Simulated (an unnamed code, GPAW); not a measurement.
**Energy-loss spectra of Mg3CuN (model structure) at finite momentum**

What would EELS show for Mg3CuN (model structure) at finite q? The cell was made here by substitution or stacking, whether or not such a phase is known. It was built so: All Ag replaced by Cu and Mn replaced by Mg in the Pm-3m structure of Mn3AgN. The cell is first relaxed with the unnamed code.

Calculated with GPAW 26.7.0; DFT, LDA, plane-wave PAW (GPAW data sets), scalar-relativistic, RPA, finite momentum transfer.

### Step 1. The starting structure

It takes space group Pm-3m (No. 221, cubic). The conventional cell has a = 3.979 Å, b = 3.979 Å, c = 3.979 Å, α = 90.00°, β = 90.00°, γ = 90.00°. Cu has 12 Mg at 2.81 Å nearest. Mg has 2 N at 1.99 Å nearest. N has 6 Mg at 1.99 Å nearest. All Ag replaced by Cu and Mn replaced by Mg in the Pm-3m structure of Mn3AgN. Farther neighbours and most contacts between anions are not listed.

As a file:

```cif
data_structure
_symmetry_space_group_name_H-M 'Pm-3m'
_symmetry_Int_Tables_number 221
_cell_length_a 3.9795
_cell_length_b 3.9795
_cell_length_c 3.9795
_cell_angle_alpha 90.000
_cell_angle_beta 90.000
_cell_angle_gamma 90.000
_cell_volume 63.02
loop_
_atom_site_label
_atom_site_type_symbol
_atom_site_symmetry_multiplicity
_atom_site_Wyckoff_symbol
_atom_site_fract_x
_atom_site_fract_y
_atom_site_fract_z
_atom_site_occupancy
Cu1 Cu 1 a 0.00000 0.00000 0.00000 1
Mg1 Mg 3 c 0.50000 0.50000 0.00000 1
N1 N 1 b 0.50000 0.50000 0.50000 1
```

### Step 2. Relaxation

The structure was built or cut out here, so it is relaxed before any spectrum is computed.

This step: DFT, LDA, plane-wave PAW, default files, scalar-relativistic, relaxation (unnamed code).

input.yaml

```yaml
crystal:
  lattice:
    - [3.9794955, 0.0, 0.0]
    - [0.0, 3.9794955, 0.0]
    - [0.0, 0.0, 3.9794955]
  atoms:
    - { symbol: Cu, position: [0.0, 0.0, 0.0] }
    - { symbol: Mg, position: [0.5, 0.5, 0.0] }
    - { symbol: Mg, position: [0.5, 0.0, 0.5] }
    - { symbol: Mg, position: [0.0, 0.5, 0.5] }
    - { symbol: "N", position: [0.5, 0.5, 0.5] }
kpoints:
  mp_grid: { grid: [6, 6, 6] }
scf:
  occupations: { method: fermi_dirac, width: 0.05 }
hamiltonian:
  xc: lda
output:
  forces: true
  stress: true
relax:
  f_tol: 0.02
  max_steps: 50
  cell: {}
```

On the command line:

```
dft run input.yaml --threads 1 --pin off --max-ram 4096MiB --backend cpu --events-out ev --progress --plain --runs-dir out
```

Numbers of over 12 decimals in the logs are rounded to 6 here.

Output:

```text
Engine: dft, x86_64-unknown-linux-gnu
Pseudopotentials: kind: paw
Pseudopotential: Cu, paw, valence charge 19, recommended cutoff 420 eV (normal), Cu.paw
Pseudopotential: Mg, paw, valence charge 10, recommended cutoff 420 eV (normal), Mg.paw
Pseudopotential: N, paw, valence charge 5, recommended cutoff 420 eV (normal), N.paw
Functional definition: SPW92
  exchange = slater_x
  correlation = pw_c
[...]
F+E_penalty+E_count = -12635.99011157 eV   max|allowed force component| = 7.141e-30 eV/Å   (the final SCF, on the basis selected at the relaxed cell)
  cell:  # Å, volume = 71.3113 Å³
    - [4.146862, 0, 0]
    - [0, 4.146862, 0]
    - [0, 0, 4.146862]
  atoms:
    - { symbol: Cu, position: [0, 0, 0] }
    - { symbol: Mg, position: [0.5, 0.5, 0] }
    - { symbol: Mg, position: [0.5, 0, 0.5] }
    - { symbol: Mg, position: [0, 0.5, 0.5] }
    - { symbol: N, position: [0.5, 0.5, 0.5] }
[key lines of the parts left out:]
SCF converged after 6 iterations
Free energy (F): -12635.990112 eV
Fermi energy:    8.950002 eV
P = ⅓ Tr σ = 0.0176 GPa (0.176 kbar)
```

Run time: 15 s. Hardware: 1 thread of Intel Xeon Platinum 8488C (Sapphire Rapids), shared host; peak memory 0.41 GiB.

The steps of the relaxation:

```csv
step,energy less that of the first step (eV),largest force component (eV/Å),pressure (GPa),volume (Å³)
1,0.0000,0.0000,13.91,63.02
2,-0.2429,0.0000,5.89,67.11
3,-0.3071,0.0000,0.80,70.47
4,-0.3079,0.0000,-0.03,71.09
5*,-0.3244,0.0000,0.29,71.09
6,-0.3244,0.0000,0.02,71.31
7*,-0.3245,0.0000,0.02,71.31
```

Relaxation steps marked * repeat the geometry before them on a plane-wave basis chosen anew for their cell, so energy and pressure can jump there.

The run keeps the 48 symmetry operations that it works with, so distortions that break them were not tested.

```csv
"conventional cell, symmetrised",before,after,change
a (Å),3.979,4.147,+4.2 %
b (Å),3.979,4.147,+4.2 %
c (Å),3.979,4.147,+4.2 %
volume (Å³/atom),12.60,14.26,+13.2 %
```

The relaxed structure:

```
Cu Mg N
1.0
     4.14686    0.00000    0.00000
     0.00000    4.14686    0.00000
     0.00000    0.00000    4.14686
Cu Mg N
1 3 1
Direct
  0.00000 0.00000 0.00000
  0.50000 0.50000 0.00000
  0.50000 0.00000 0.50000
  0.00000 0.50000 0.50000
  0.50000 0.50000 0.50000
```

The relaxation ends with a pressure of 0.02 GPa.

### Step 3. Ground state

First the ground state: is it a metal or has it a gap?

This step: DFT, LDA, plane-wave PAW (GPAW data sets), scalar-relativistic, ground state (GPAW 26.7.0).

gs.py

```python
from ase import Atoms
from ase.dft.bandgap import bandgap
from gpaw import GPAW, PW, FermiDirac

atoms = Atoms(['Cu', 'Mg', 'Mg', 'Mg', 'N'],
              cell=[[4.146861683900, 0.000000000000, 0.000000000000],
                    [0.000000000000, 4.146861683900, 0.000000000000],
                    [0.000000000000, 0.000000000000, 4.146861683900]],
              scaled_positions=[[0.000000000000, 0.000000000000, 0.000000000000],
                                [0.500000000000, 0.500000000000, 0.000000000000],
                                [0.500000000000, 1.000000000000, 0.500000000000],
                                [1.000000000000, 0.500000000000, 0.500000000000],
                                [0.500000000000, 0.500000000000, 0.500000000000]],
              pbc=[True, True, True])
atoms.calc = GPAW(mode=PW(400), xc='LDA', kpts={'size': (6, 6, 6), 'gamma': True},
                  occupations=FermiDirac(0.05), maxiter=150, txt='gs.txt')
print('energy (eV)', atoms.get_potential_energy())
print('Fermi level (eV)', atoms.calc.get_fermi_level())
print('valence electrons', atoms.calc.get_number_of_electrons())
print('gap (eV)', bandgap(atoms.calc, output=None)[0])
print('direct gap (eV)', bandgap(atoms.calc, direct=True, output=None)[0])
atoms.calc.write('gs.gpw')
```

On the command line:

```
OMP_NUM_THREADS=1 python gs.py
```

Output:

```text
__  _  _
 | _ |_)|_||  |
 |__||  | ||/\| - 26.7.0

Versions:
  Python: 3.12.14
  ASE:    3.29.0
  Numpy:  2.5.5
  Scipy:  1.18.1
  Libxc:  7.0.0

Input parameters:
  mode=PW(ecut=400.0),
  kpts=MonkhorstPack(size=(6, 6, 6), gamma=True),
  maxiter=150,
  occupations=Occupations(name='fermi-dirac', width=0.05, fixmagmom=False),
  xc=XC(name='LDA')

Diagonalizing LCAO Hamiltonian
Converting LCAO to pw mode
    .---------.
[...]
|          0 |       -69.186 |     2.000 |
|        ... |               |           |
|         14 |         1.647 |     2.000 |
|         15 |         1.647 |     2.000 |
[...]
|         29 |        13.314 |     0.000 |
|        ... |               |           |
|         31 |        14.537 |     0.000 |

No gap
No difference between direct/indirect transitions

--- standard output ---
energy (eV) -18.914719
Fermi level (eV) 5.427767
valence electrons 46.0
gap (eV) 0.0
direct gap (eV) 0.0
[key lines of the parts left out:]
Converged in 13 steps
Free energy:     -18.919239
dipole moment: (-15.119907, -15.119907, -15.119907)  # |e|*Ang
```

Numbers from this step:

```
energy       : -18.91 eV
Fermi energy : 5.428 eV
electrons    : 46
```

There are states at the Fermi level within the smearing, so the occupations stay smeared.

### Step 4. Bands for the response

The response needs many more empty bands than the density does.

This step: DFT, LDA, plane-wave PAW (GPAW data sets), scalar-relativistic, bands at fixed density (GPAW 26.7.0).

nscf.py

```python
from ase.dft.bandgap import bandgap
from gpaw import GPAW, FermiDirac

calc = GPAW('gs.gpw').fixed_density(kpts={'size': (8, 8, 8), 'gamma': True}, nbands=54, convergence={'bands': 48},
                                    occupations=FermiDirac(0.05), txt='nscf.txt')
print('gap (eV)', bandgap(calc, output=None)[0])
print('direct gap (eV)', bandgap(calc, direct=True, output=None)[0])
print('top band over the Fermi level (eV)', min(calc.get_eigenvalues(kpt=k)[47] for k in range(len(calc.get_ibz_k_points()))) - calc.get_fermi_level())
calc.write('full.gpw', mode='all')
```

On the command line:

```
OMP_NUM_THREADS=1 python nscf.py
```

Output:

```text
Diagonalizing LCAO Hamiltonian
Converting LCAO to pw mode
convergence criteria:
- Maximum integral of absolute [eigenst]ate change: 4e-08 eV^2 / valence electron
maximum number of iterations: 150

SCF iterations
|iter     |      energy | eigst |  dens |
|iter:   1||             | +2.79 |       |
|iter:   2||             | +1.72 |       |
|iter:   3||             | +0.75 |       |
[...]
|iter:  11||             | -6.28 |       |
|iter:  12||             | -7.09 |       |
|iter:  13||             | -7.61c|       |
SCF steps: 13
  __  _  _
 | _ |_)|_||  |
 |__||  | ||/\| - 26.7.0

Versions:
  Python: 3.12.14
  ASE:    3.29.0
  Numpy:  2.5.5
  Scipy:  1.18.1
  Libxc:  7.0.0

Input parameters:
  mode=PW(ecut=400.0),
  convergence={'bands': 48},
  gpts=array([20, 20, 20]),
  kpts=MonkhorstPack(size=(8, 8, 8), gamma=True),
  maxiter=150,
  nbands=54,
  occupations=Occupations(name='fermi-dirac', width=0.05, fixmagmom=False),
  parallel={},
  xc=XC(name='LDA')

--- standard output ---
gap (eV) 0.0
direct gap (eV) 0.0
top band over the Fermi level (eV) 18.829919
```

### Step 5. Loss at finite momentum

The inverse dielectric function at finite momentum is what electrons and inelastic X-rays measure.

This step: DFT, LDA, plane-wave PAW (GPAW data sets), scalar-relativistic, RPA, finite momentum transfer (GPAW 26.7.0).

eels.py

```python
import numpy as np
from gpaw.response.df import DielectricFunction

df = DielectricFunction('full.gpw', frequencies={'type': 'nonlinear', 'domega0': 0.03, 'omega2': 8},
                        ecut=30,
                        eta=0.1,
                        nbands=48,
                        txt='df.txt')
for i, q_c in enumerate([[0.0000000000, 0.0000000000, 0.1250000000], [0.0000000000, 0.0000000000, 0.2500000000], [0.0000000000, 0.0000000000, 0.5000000000]]):
    df.get_eels_spectrum(xc='RPA', q_c=np.array(q_c), filename=f'eels_{i}.csv')
```

On the command line:

```
OMP_NUM_THREADS=1 python eels.py
```

Output:

```text
Using integrator: PointIntegrator
NonLinearFrequencyDescriptor(from 0.000 to 98.221 eV, 539 points)
Nonperiodic BCs:  [False False False]
Using integrator: PointIntegrator
NonLinearFrequencyDescriptor(from 0.000 to 98.221 eV, 539 points)
Nonperiodic BCs:  [False False False]
Using integrator: PointIntegrator

Calculating chi0 body with:
    Ground state adapter containing:
    Number of spins: 1
    Number of kpoints: 512
    Number of irreducible kpoints: 35
    Number of completely occupied states: 22
    Number of partially occupied states: 25

    Linear response parametrization:
    q_c: [0.0, 0.0, 0.125]
    Number of frequency points: 539
    Planewave cutoff: 30.0
    Number of bands: 48
    Number of planewaves: 27
    Broadening (eta): 0.1

Integrating chi0 body.

Symmetries of q_c:
    Direct symmetries (Uq -> q): 8
    Indirect symmetries (TUq -> q): 0
In total 8 allowed symmetries.

120 groups of equivalent kpoints. 76.5625% reduction.

Integral kind: spectral function
```

Read-outs, printed or worked out from the files:

| Item | Value |
| --- | --- |
| centre of weight of the strongest loss peak in the window | 14.82 eV |

The loss function −Im 1/ε(q,E) has structure finer than the step of the table below, so its rows give means over 0.5 eV, whole bins alone (the curve runs from 0 to 18.7 eV). Peaks (eV: height): q = 0.19 Å⁻¹ 14.22: 2.07, 18.27: 1.07; q = 0.38 Å⁻¹ 14.40: 2.13; q = 0.76 Å⁻¹ 15.44: 1.69, 16.23: 1.72.

The momentum lies along (0.00, 0.00, 1.00); shown as far as the bands summed reach, 19 eV; sum at mesh points, not converged in k. Loss function −Im 1/ε(q,E) against energy loss; means over each step:

```csv
energy loss (eV),q = 0.19 Å⁻¹,q = 0.38 Å⁻¹,q = 0.76 Å⁻¹
0.5,0.00913,0.0102,0.00671
1.0,0.0280,0.0337,0.0317
1.5,0.0433,0.0631,0.0517
2.0,0.0641,0.0592,0.0512
2.5,0.101,0.0653,0.0585
3.0,0.114,0.108,0.0757
3.5,0.175,0.145,0.0797
4.0,0.170,0.143,0.0872
4.5,0.158,0.143,0.0893
5.0,0.206,0.179,0.141
5.5,0.177,0.179,0.141
6.0,0.215,0.174,0.156
6.5,0.261,0.242,0.178
7.0,0.464,0.399,0.276
7.5,0.589,0.516,0.353
8.0,0.496,0.471,0.358
8.5,0.483,0.543,0.400
9.0,0.512,0.448,0.454
9.5,0.544,0.540,0.485
10.0,0.751,0.694,0.478
10.5,0.880,0.854,0.594
11.0,0.829,0.749,0.590
11.5,0.845,0.800,0.730
12.0,0.826,0.858,0.715
12.5,1.20,1.02,0.820
13.0,1.15,1.01,0.797
13.5,1.38,1.24,0.972
14.0,1.77,1.61,1.18
14.5,1.88,1.94,1.46
15.0,1.77,1.87,1.62
15.5,1.72,1.81,1.55
16.0,1.73,1.65,1.51
16.5,1.30,1.19,1.19
17.0,0.997,1.10,0.962
17.5,0.967,0.936,1.01
18.0,0.895,0.933,1.11
```

### Step 6. Loss with ALDA

The adiabatic LDA kernel adds short-range exchange and correlation to the response; in crystals it binds no excitons.

This step: DFT, LDA, plane-wave PAW (GPAW data sets), scalar-relativistic, linear-response TDDFT with the ALDA kernel, finite momentum transfer (GPAW 26.7.0).

eels.py

```python
import numpy as np
from gpaw.response.df import DielectricFunction

df = DielectricFunction('full.gpw', frequencies={'type': 'nonlinear', 'domega0': 0.03, 'omega2': 8},
                        ecut=30,
                        eta=0.1,
                        nbands=48,
                        txt='df.txt')
for i, q_c in enumerate([[0.0000000000, 0.0000000000, 0.2500000000], [0.0000000000, 0.0000000000, 0.5000000000]]):
    df.get_eels_spectrum(xc='ALDA', q_c=np.array(q_c), filename=f'eels_{i}.csv')
```

On the command line:

```
OMP_NUM_THREADS=1 python eels.py
```

Output:

```text
Using integrator: PointIntegrator
NonLinearFrequencyDescriptor(from 0.000 to 98.221 eV, 539 points)
Nonperiodic BCs:  [False False False]
Using integrator: PointIntegrator
NonLinearFrequencyDescriptor(from 0.000 to 98.221 eV, 539 points)
Nonperiodic BCs:  [False False False]
Using integrator: PointIntegrator

Calculating chi0 body with:
    Ground state adapter containing:
    Number of spins: 1
    Number of kpoints: 512
    Number of irreducible kpoints: 35
    Number of completely occupied states: 22
    Number of partially occupied states: 25

    Linear response parametrization:
    q_c: [0.0, 0.0, 0.25]
    Number of frequency points: 539
    Planewave cutoff: 30.0
    Number of bands: 48
    Number of planewaves: 24
    Broadening (eta): 0.1

Integrating chi0 body.

Symmetries of q_c:
    Direct symmetries (Uq -> q): 8
    Indirect symmetries (TUq -> q): 0
In total 8 allowed symmetries.

120 groups of equivalent kpoints. 76.5625% reduction.

Integral kind: spectral function
```

The loss function −Im 1/ε(q,E) has structure finer than the step of the table below, so its rows give means over 0.5 eV, whole bins alone (the curve runs from 0 to 18.7 eV). Peaks (eV: height): q = 0.38 Å⁻¹ 14.40: 2.13, 18.39: 1.23; q = 0.76 Å⁻¹ 14.96: 1.72, 16.13: 1.67.

The momentum lies along (0.00, 0.00, 1.00); shown as far as the bands summed reach, 19 eV; sum at mesh points, not converged in k. Loss function −Im 1/ε(q,E) against energy loss; means over each step:

```csv
energy loss (eV),q = 0.38 Å⁻¹,q = 0.76 Å⁻¹
0.5,0.0108,0.00786
1.0,0.0360,0.0377
1.5,0.0654,0.0574
2.0,0.0610,0.0573
2.5,0.0686,0.0663
3.0,0.112,0.0836
3.5,0.148,0.0894
4.0,0.143,0.0959
4.5,0.144,0.0999
5.0,0.181,0.157
5.5,0.182,0.156
6.0,0.179,0.172
6.5,0.253,0.199
7.0,0.413,0.310
7.5,0.528,0.399
8.0,0.472,0.399
8.5,0.540,0.437
9.0,0.449,0.495
9.5,0.548,0.530
10.0,0.701,0.522
10.5,0.856,0.650
11.0,0.753,0.646
11.5,0.804,0.787
12.0,0.862,0.767
12.5,1.03,0.880
13.0,1.02,0.856
13.5,1.26,1.06
14.0,1.64,1.29
14.5,1.92,1.56
15.0,1.84,1.65
15.5,1.79,1.52
16.0,1.62,1.51
16.5,1.18,1.14
17.0,1.15,0.966
17.5,0.985,1.05
18.0,0.991,1.14
```

### Step 7. Summary of results

```yaml
centre_of_weight_of_the_strongest_loss_peak_in_the_window: 14.8 eV
```

At q = 0.19 Å⁻¹ the loss function has distinct maxima near 12.5 eV, 14.3 eV, 15.2 eV and 18.3 eV. Heights and fine structure depend on the k-mesh and the broadening typed. The window ends at 19 eV, and stronger loss can lie above it. 

[Machine, clock and banner lines and Python warnings are left out of the logs.]

[Logs are printed without paths, hosts, clocks, repeated set-up lines and the standing remarks that a program may print on its own settings, such as how far it seeks lower states.]

[Hosts, paths, dates, database ids (printed as entryN), source tags and the programs' standing remarks are cut or masked in the printed files.]
